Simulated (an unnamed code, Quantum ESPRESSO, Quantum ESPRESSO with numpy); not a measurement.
# LiF: band edges in two programs, part 3 of 4

Wanted: the same band-edge quantities of LiF from two programs at one cell.

Quantum ESPRESSO 7.5 and the unnamed code; DFT LDA, scalar-relativistic, plane waves, PseudoDojo stringent norm-conserving pseudopotentials (the session's first sound run).

So far, gap on the ground-state mesh (eV): step 2 (ground state, Quantum ESPRESSO) 7.87.

### 6. Deformation potentials, Quantum ESPRESSO

Levels of different cells share no zero. Differences between bands need none; single edges are taken against the potential at the nuclei and a deep semicore band.

Numbers from this step:

| Quantity | Value |
| --- | --- |
| modulus for uniform scaling (Voigt) | 65.7 GPa |
| conduction volume potential | -3.328 eV, from the deepest semicore band |
| valence volume potential | 2.274 eV, from the deepest semicore band |
| longitudinal constants | 95.4, 95.4, 66.4 GPa, along x, y and z of the run's Cartesian frame, ions relaxed |
| effective acoustic potentials | 3.46, 2.69 eV, electrons and holes, as the scattering model takes them: the volume part, with a shear part where a uniaxial potential or b and d were obtained; below cubic symmetry the r.m.s. over the strain directions that were run, each counted once |
| bulk modulus | 62.6 GPa |
| volume deformation potential of the gap | -5.602 eV, dE_gap/dlnV |
| pressure coefficient of the gap | 71.1 meV/GPa |

Central differences at +-0.01; hydro per unit volume strain; mean over a degenerate set; potential at the nuclei: smooth potential under a Gaussian of 0.2 Å, mean over atoms; neither reference gives absolute potentials. Deformation, by row:

| strain | band | point | kx (Å⁻¹) | ky (Å⁻¹) | kz (Å⁻¹) | dE/d(strain), from the electrostatic potential at the nuclei (eV) | the same from the deepest semicore band (eV) | lowest branch less the mean (eV) | highest branch less the mean (eV) |
| --- | --- | --- | --- | --- | --- | --- | --- | --- | --- |
| hydro | conduction | Γ | 0 | 0 | 0 | -4.458 | -3.328 | - | - |
| hydro | valence | Γ | 0 | 0 | 0 | 1.143 | 2.274 | - | - |
| xx | conduction | Γ | 0 | 0 | 0 | -4.375 | -3.119 | - | - |
| xx | valence | Γ | 0 | 0 | 0 | 2.457 | 3.713 | - | - |
| zz | conduction | Γ | 0 | 0 | 0 | -4.653 | -3.779 | - | - |
| zz | valence | Γ | 0 | 0 | 0 | -1.723 | -0.849 | - | - |

One per cent more volume, by uniform scaling, moves the gap of 7.87 eV by -56 meV.

### 7. Zone-centre phonons and dielectric response, Quantum ESPRESSO

The response to fields and displacements at Γ gives ε∞, the Born charges and the optical modes.

This step: DFT LDA, scalar-relativistic, plane waves, PseudoDojo stringent norm-conserving pseudopotentials (Quantum ESPRESSO 7.5).

Input file ph.in:

```
phonons
&INPUTPH
  prefix = 'x'
  outdir = './tmp'
  fildyn = 'g.dyn'
  tr2_ph = 1.0d-16
  epsil  = .true.
/
0.000000000 0.000000000 0.000000000
```

Input file scf.in:

```
&CONTROL
  calculation = 'scf'
  prefix      = 'x'
  outdir      = './tmp'
  pseudo_dir  = './pseudo'
  tprnfor     = .true.
  tstress     = .true.
/
&SYSTEM
  ibrav       = 0
  nat         = 4
  ntyp        = 2
  ecutwfc     = 96.0
  occupations = 'fixed'
  nbnd        = 12
/
&ELECTRONS
  conv_thr         = 1.0d-12
  mixing_beta      = 0.7
  electron_maxstep = 100
/
ATOMIC_SPECIES
 Li      6.9400  Li.upf
 F      18.9984  F.upf
CELL_PARAMETERS angstrom
     3.028926639    0.000000000    0.000000000
    -1.514463319    2.623127416    0.000000000
     0.000000000    0.000000000    4.648956486
ATOMIC_POSITIONS crystal
 Li     0.333333333   0.666666667   0.384222858
 Li     0.666666667   0.333333333   0.884222858
 F      0.333333333   0.666666667   0.990775142
 F      0.666666667   0.333333333   0.490775142
K_POINTS automatic
 9 9 4 0 0 0
```

Run with:

```bash
$ OMP_NUM_THREADS=1 mpirun -n 4 ph.x -nk 4 -in ph.in > ph.out
```

The program printed:

```text
[banner, memory and clock lines left out]
Program PHONON v.7.5

     ./tmp/x.save/

     IMPORTANT: XC functional enforced from input :
     Exchange-correlation= PW
                           (   1   4   0   0   0   0   0)
     Any further DFT definition will be discarded
     Please, verify this is what you really want

     G-vector sticks info

     Reading collected, re-writing distributed wavefunctions in ./tmp/

     Number and degeneracy of irreps per q-point
       N         xq(1)         xq(2)         xq(3)   N irreps
       1   0.000000000   0.000000000   0.000000000       8
        1   1   1   1   2   2   2   2

     Calculation of q =    0.0000000   0.0000000   0.0000000

     phonons

     bravais-lattice index     =            0
     lattice parameter (alat)  =       5.7238  a.u.
     unit-cell volume          =     249.2644 (a.u.)^3
     number of atoms/cell      =            4
     number of atomic types    =            2
     kinetic-energy cut-off    =      96.0000  Ry
     charge density cut-off    =     384.0000  Ry
     convergence threshold     =      1.0E-16
     beta                      =       0.7000
     number of iterations used =            4
     Exchange-correlation= PW
                           (   1   4   0   0   0   0   0)

     celldm(1)=    5.72384  celldm(2)=    0.00000  celldm(3)=    0.00000
     celldm(4)=    0.00000  celldm(5)=    0.00000  celldm(6)=    0.00000

     crystal axes: (cart. coord. in units of alat)
               a(1) = (  1.0000  0.0000  0.0000 )
               a(2) = ( -0.5000  0.8660  0.0000 )
               a(3) = (  0.0000  0.0000  1.5349 )

     reciprocal axes: (cart. coord. in units 2 pi/alat)
               b(1) = (  1.0000  0.5774 -0.0000 )
               b(2) = (  0.0000  1.1547  0.0000 )
               b(3) = (  0.0000 -0.0000  0.6515 )

     Atoms inside the unit cell:

     Cartesian axes

     site n.  atom      mass           positions (alat units)
        1  Li      6.9400   tau(    1) = (   -0.00000    0.57735    0.58973  )
        2  Li      6.9400   tau(    2) = (    0.50000    0.28868    1.35715  )
        3  F      18.9984   tau(    3) = (   -0.00000    0.57735    1.52069  )
        4  F      18.9984   tau(    4) = (    0.50000    0.28868    0.75327  )

     Computing dynamical matrix for
                    q = (   0.0000000   0.0000000   0.0000000 )

     13 Sym.Ops. (with q -> -q+G )

     G cutoff =  318.6741  (  31657 G-vectors)     FFT grid: ( 36, 36, 60)
     number of k points=    36
                       cart. coord. in units 2pi/alat
        k(    1) = (   0.0000000   0.0000000   0.0000000), wk =   0.0061728
        k(    2) = (   0.0000000   0.0000000   0.1628821), wk =   0.0123457
        k(    3) = (   0.0000000   0.0000000  -0.3257641), wk =   0.0061728
        k(    4) = (   0.0000000   0.1283001   0.0000000), wk =   0.0370370
        k(    5) = (   0.0000000   0.1283001   0.1628821), wk =   0.0740741
        k(    6) = (   0.0000000   0.1283001  -0.3257641), wk =   0.0370370
        k(    7) = (   0.0000000   0.2566001   0.0000000), wk =   0.0370370
        k(    8) = (   0.0000000   0.2566001   0.1628821), wk =   0.0740741
        k(    9) = (   0.0000000   0.2566001  -0.3257641), wk =   0.0370370
        k(   10) = (   0.0000000   0.3849002   0.0000000), wk =   0.0370370
        k(   11) = (   0.0000000   0.3849002   0.1628821), wk =   0.0740741
        k(   12) = (   0.0000000   0.3849002  -0.3257641), wk =   0.0370370
        k(   13) = (   0.0000000   0.5132002   0.0000000), wk =   0.0370370
        k(   14) = (   0.0000000   0.5132002   0.1628821), wk =   0.0740741
        k(   15) = (   0.0000000   0.5132002  -0.3257641), wk =   0.0370370
        k(   16) = (   0.1111111   0.1924501   0.0000000), wk =   0.0370370
[...]
k(   29) = (   0.2222222   0.3849002   0.1628821), wk =   0.0740741
        k(   30) = (   0.2222222   0.3849002  -0.3257641), wk =   0.0370370
        k(   31) = (   0.2222222   0.5132002   0.0000000), wk =   0.0740741
        k(   32) = (   0.2222222   0.5132002   0.1628821), wk =   0.1481481
        k(   33) = (   0.2222222   0.5132002  -0.3257641), wk =   0.0740741
        k(   34) = (   0.3333333   0.5773503   0.0000000), wk =   0.0123457
        k(   35) = (   0.3333333   0.5773503   0.1628821), wk =   0.0246914
        k(   36) = (   0.3333333   0.5773503  -0.3257641), wk =   0.0123457

     PseudoPot. # 1 for Li read from file:
     ./pseudo/Li.upf
     Pseudo is Norm-conserving, Zval =  3.0
     Using radial grid of 1944 points,  4 beta functions with:
                l(1) =   0
                l(2) =   0
                l(3) =   1
                l(4) =   1

     PseudoPot. # 2 for F  read from file:
     ./pseudo/F.upf
     Pseudo is Norm-conserving + core correction, Zval =  7.0
     Using radial grid of  824 points,  5 beta functions with:
                l(1) =   0
                l(2) =   0
                l(3) =   1
                l(4) =   1
                l(5) =   2

     Mode symmetry, C_6v (6mm)  point group:

     Electric field:
     Dielectric constant
     Born effective charges as d Force / d E

     Atomic displacements:
     There are    8 irreducible representations

     Representation     1      1 modes -  To be done

     Representation     2      1 modes -  To be done

     Representation     3      1 modes -  To be done

     Representation     4      1 modes -  To be done

     Representation     5      2 modes -  To be done

     Representation     6      2 modes -  To be done

     Representation     7      2 modes -  To be done

     Representation     8      2 modes -  To be done

     Alpha used in Ewald sum =   2.8000

     Electric Fields Calculation

      thresh= 1.000E-02 alpha_mix =  0.700 |ddv_scf|^2 =  9.079E-09

      thresh= 9.528E-06 alpha_mix =  0.700 |ddv_scf|^2 =  1.471E-10

      thresh= 1.213E-06 alpha_mix =  0.700 |ddv_scf|^2 =  8.102E-12

      thresh= 2.846E-07 alpha_mix =  0.700 |ddv_scf|^2 =  1.461E-13

      thresh= 3.823E-08 alpha_mix =  0.700 |ddv_scf|^2 =  4.618E-14

      thresh= 2.149E-08 alpha_mix =  0.700 |ddv_scf|^2 =  1.396E-17

     End of electric fields calculation

          Dielectric constant in cartesian axis

          (       1.929847665      -0.000000000       0.000000000 )
          (      -0.000000000       1.929847665       0.000000000 )
          (       0.000000000       0.000000000       1.946397536 )

          Effective charges (d Force / dE) in cartesian axis without acoustic sum rule applied (asr)

           atom    1  Li    Mean Z*:        0.97656
      Ex  (        0.96919        0.00000        0.00000 )
      Ey  (        0.00000        0.96919       -0.00000 )
[...]
Ex  (       -0.96889        0.00000       -0.00000 )
      Ey  (        0.00000       -0.96889       -0.00000 )
      Ez  (        0.00000        0.00000       -0.99095 )

          Effective charges Sum: Mean:        0.00064
              0.00061        0.00000        0.00000
              0.00000        0.00061        0.00000
             -0.00000       -0.00000        0.00071

          Effective charges (d Force / dE) in cartesian axis with asr applied:
           atom    1  Li    Mean Z*:        0.97640
      E*x (        0.96904       -0.00000        0.00000 )
      E*y (       -0.00000        0.96904        0.00000 )
      E*z (       -0.00000       -0.00000        0.99113 )
           atom    2  Li    Mean Z*:        0.97640
      E*x (        0.96904       -0.00000        0.00000 )
      E*y (       -0.00000        0.96904        0.00000 )
      E*z (       -0.00000       -0.00000        0.99113 )
           atom    3  F     Mean Z*:       -0.97640
      E*x (       -0.96904        0.00000        0.00000 )
      E*y (        0.00000       -0.96904        0.00000 )
      E*z (       -0.00000        0.00000       -0.99113 )
           atom    4  F     Mean Z*:       -0.97640
      E*x (       -0.96904        0.00000       -0.00000 )
      E*y (        0.00000       -0.96904       -0.00000 )
      E*z (        0.00000        0.00000       -0.99113 )

     Representation #   1 mode #   1

     Self-consistent Calculation

      thresh= 1.000E-02 alpha_mix =  0.700 |ddv_scf|^2 =  4.522E-06

      thresh= 2.127E-04 alpha_mix =  0.700 |ddv_scf|^2 =  4.070E-09

      thresh= 6.380E-06 alpha_mix =  0.700 |ddv_scf|^2 =  2.702E-10

      thresh= 1.644E-06 alpha_mix =  0.700 |ddv_scf|^2 =  1.007E-11

      thresh= 3.173E-07 alpha_mix =  0.700 |ddv_scf|^2 =  1.560E-12

      thresh= 1.249E-07 alpha_mix =  0.700 |ddv_scf|^2 =  9.060E-16

      thresh= 3.010E-09 alpha_mix =  0.700 |ddv_scf|^2 =  4.779E-17

     End of self-consistent calculation

     Convergence has been achieved

     Representation #   2 mode #   2

     Self-consistent Calculation

      thresh= 1.000E-02 alpha_mix =  0.700 |ddv_scf|^2 =  4.769E-07

      thresh= 6.906E-05 alpha_mix =  0.700 |ddv_scf|^2 =  1.721E-08

      thresh= 1.312E-05 alpha_mix =  0.700 |ddv_scf|^2 =  1.280E-10

[...]
End of self-consistent calculation

     Convergence has been achieved

     Representation #   3 mode #   3

     Self-consistent Calculation

[...]
End of self-consistent calculation

     Convergence has been achieved

     Representation #   4 mode #   4

     Self-consistent Calculation

[...]
End of self-consistent calculation

     Convergence has been achieved

     Representation #   5 modes #   5   6

     Self-consistent Calculation

[...]
End of self-consistent calculation

     Convergence has been achieved

     Representation #   6 modes #   7   8

     Self-consistent Calculation

[...]
End of self-consistent calculation

     Convergence has been achieved

     Representation #   7 modes #   9  10

     Self-consistent Calculation

[...]
thresh= 5.805E-08 alpha_mix =  0.700 |ddv_scf|^2 =  1.787E-15

      thresh= 4.228E-09 alpha_mix =  0.700 |ddv_scf|^2 =  2.609E-18

     End of self-consistent calculation

     Convergence has been achieved

     Representation #   8 modes #  11  12

     Self-consistent Calculation

      thresh= 1.000E-02 alpha_mix =  0.700 |ddv_scf|^2 =  1.394E-06

      thresh= 1.181E-04 alpha_mix =  0.700 |ddv_scf|^2 =  1.428E-09

      thresh= 3.778E-06 alpha_mix =  0.700 |ddv_scf|^2 =  5.701E-11

      thresh= 7.551E-07 alpha_mix =  0.700 |ddv_scf|^2 =  8.715E-13

      thresh= 9.335E-08 alpha_mix =  0.700 |ddv_scf|^2 =  2.564E-15

      thresh= 5.064E-09 alpha_mix =  0.700 |ddv_scf|^2 =  6.971E-18

     End of self-consistent calculation

     Convergence has been achieved

     Number of q in the star =    1
     List of q in the star:
          1   0.000000000   0.000000000   0.000000000

          Dielectric constant in cartesian axis

          (       1.929847665      -0.000000000       0.000000000 )
          (      -0.000000000       1.929847665       0.000000000 )
          (       0.000000000       0.000000000       1.946397536 )

          Effective charges (d Force / dE) in cartesian axis without acoustic sum rule applied (asr)

           atom    1  Li    Mean Z*:        0.97656
      Ex  (        0.96919        0.00000        0.00000 )
      Ey  (        0.00000        0.96919       -0.00000 )
      Ez  (        0.00000       -0.00000        0.99131 )
           atom    2  Li    Mean Z*:        0.97656
      Ex  (        0.96919        0.00000        0.00000 )
      Ey  (        0.00000        0.96919       -0.00000 )
      Ez  (        0.00000       -0.00000        0.99131 )
           atom    3  F     Mean Z*:       -0.97624
      Ex  (       -0.96889        0.00000        0.00000 )
      Ey  (        0.00000       -0.96889        0.00000 )
      Ez  (       -0.00000        0.00000       -0.99095 )
           atom    4  F     Mean Z*:       -0.97624
      Ex  (       -0.96889        0.00000       -0.00000 )
      Ey  (        0.00000       -0.96889       -0.00000 )
      Ez  (        0.00000        0.00000       -0.99095 )

          Effective charges Sum: Mean:        0.00064
              0.00061        0.00000        0.00000
              0.00000        0.00061        0.00000
             -0.00000       -0.00000        0.00071

          Effective charges (d Force / dE) in cartesian axis with asr applied:
           atom    1  Li    Mean Z*:        0.97640
      E*x (        0.96904       -0.00000        0.00000 )
      E*y (       -0.00000        0.96904        0.00000 )
      E*z (       -0.00000       -0.00000        0.99113 )
           atom    2  Li    Mean Z*:        0.97640
      E*x (        0.96904       -0.00000        0.00000 )
      E*y (       -0.00000        0.96904        0.00000 )
      E*z (       -0.00000       -0.00000        0.99113 )
           atom    3  F     Mean Z*:       -0.97640
      E*x (       -0.96904        0.00000        0.00000 )
      E*y (        0.00000       -0.96904        0.00000 )
      E*z (       -0.00000        0.00000       -0.99113 )
           atom    4  F     Mean Z*:       -0.97640
      E*x (       -0.96904        0.00000       -0.00000 )
      E*y (        0.00000       -0.96904       -0.00000 )
      E*z (        0.00000        0.00000       -0.99113 )

     Diagonalizing the dynamical matrix

     q = (    0.000000000   0.000000000   0.000000000 )

 **************************************************************************
     freq (    1) =       0.190823 [THz] =       6.365165 [cm-1]
     freq (    2) =       0.190823 [THz] =       6.365165 [cm-1]
     freq (    3) =       0.266598 [THz] =       8.892763 [cm-1]
     freq (    4) =       4.587247 [THz] =     153.014096 [cm-1]
     freq (    5) =       4.587247 [THz] =     153.014096 [cm-1]
     freq (    6) =      10.836709 [THz] =     361.473689 [cm-1]
     freq (    7) =      12.943111 [THz] =     431.735719 [cm-1]
     freq (    8) =      14.967313 [THz] =     499.255825 [cm-1]
     freq (    9) =      14.967313 [THz] =     499.255825 [cm-1]
     freq (   10) =      14.969820 [THz] =     499.339447 [cm-1]
     freq (   11) =      14.969820 [THz] =     499.339447 [cm-1]
     freq (   12) =      16.658795 [THz] =     555.677601 [cm-1]
 **************************************************************************

     Mode symmetry, C_6v (6mm)  point group:

     freq (   1-   2) =          6.4  [cm-1]   --> E_1             I+R
     freq (   3-   3) =          8.9  [cm-1]   --> A_1             I+R
     freq (   4-   5) =        153.0  [cm-1]   --> E_2             R
     freq (   6-   6) =        361.5  [cm-1]   --> B_1
     freq (   7-   7) =        431.7  [cm-1]   --> A_1             I+R
     freq (   8-   9) =        499.3  [cm-1]   --> E_2             R
     freq (  10-  11) =        499.3  [cm-1]   --> E_1             I+R
     freq (  12-  12) =        555.7  [cm-1]   --> B_1
```

ε∞:

```
1.93 0.00 0.00
0.00 1.93 0.00
0.00 0.00 1.95
```

Born charge (rows field, columns displacement), before the sum rule (e), principal values of the symmetric part by kind of site:

| atom | atoms with these values | low | middle | high | mean |
| --- | --- | --- | --- | --- | --- |
| Li1 | 2 | 0.9692 | 0.9692 | 0.9913 | 0.9766 |
| F3 | 2 | -0.9910 | -0.9689 | -0.9689 | -0.9763 |

In full for F3:

```
-0.9689  0.0000  0.0000
 0.0000 -0.9689  0.0000
 0.0000  0.0000 -0.9910
```

Normalised displacements of the dynamical-matrix file; no sum rule. Modes at Γ, with each element's share of the kinetic energy:

| mode | frequency (cm⁻¹) | symmetry | Li % | F % |
| --- | --- | --- | --- | --- |
| 1 | 6.4 | E_1 I+R | 27 | 73 |
| 2 | 6.4 | E_1 I+R | 27 | 73 |
| 3 | 8.9 | A_1 I+R | 27 | 73 |
| 4 | 153.0 | E_2 R | 24 | 76 |
| 5 | 153.0 | E_2 R | 24 | 76 |
| 6 | 361.5 | B_1 | 0 | 100 |
| 7 | 431.7 | A_1 I+R | 73 | 27 |
| 8 | 499.3 | E_2 R | 76 | 24 |
| 9 | 499.3 | E_2 R | 76 | 24 |
| 10 | 499.3 | E_1 I+R | 73 | 27 |
| 11 | 499.3 | E_1 I+R | 73 | 27 |
| 12 | 555.7 | B_1 | 100 | 0 |

Displacements in mode 4 (153.0 cm⁻¹), the largest set to 1:
```
Li1  0.43  0.92  0.00
Li2 -0.43 -0.92  0.00
F3  -0.46 -1.00  0.00
F4   0.46  1.00  0.00
```

Displacements in mode 12 (555.7 cm⁻¹), the largest set to 1:
```
Li1  0.00  0.00 -1.00
Li2  0.00  0.00  1.00
F3   0.00  0.00 -0.02
F4   0.00  0.00  0.02
```

The three lowest modes stand at up to 9 cm⁻¹ in size, where pure translations would give zero.

(Continued in part 4 of 4.)

[Launcher and loader lines and one remark on files are left out of these logs.]

[Logs are printed without paths, hosts, clocks, repeated set-up lines and the standing remarks that a program may print on its own settings, such as how far it seeks lower states.]

[Hosts, paths, dates, database ids (printed as entryN), source tags and the programs' standing remarks are cut or masked in the printed files.]
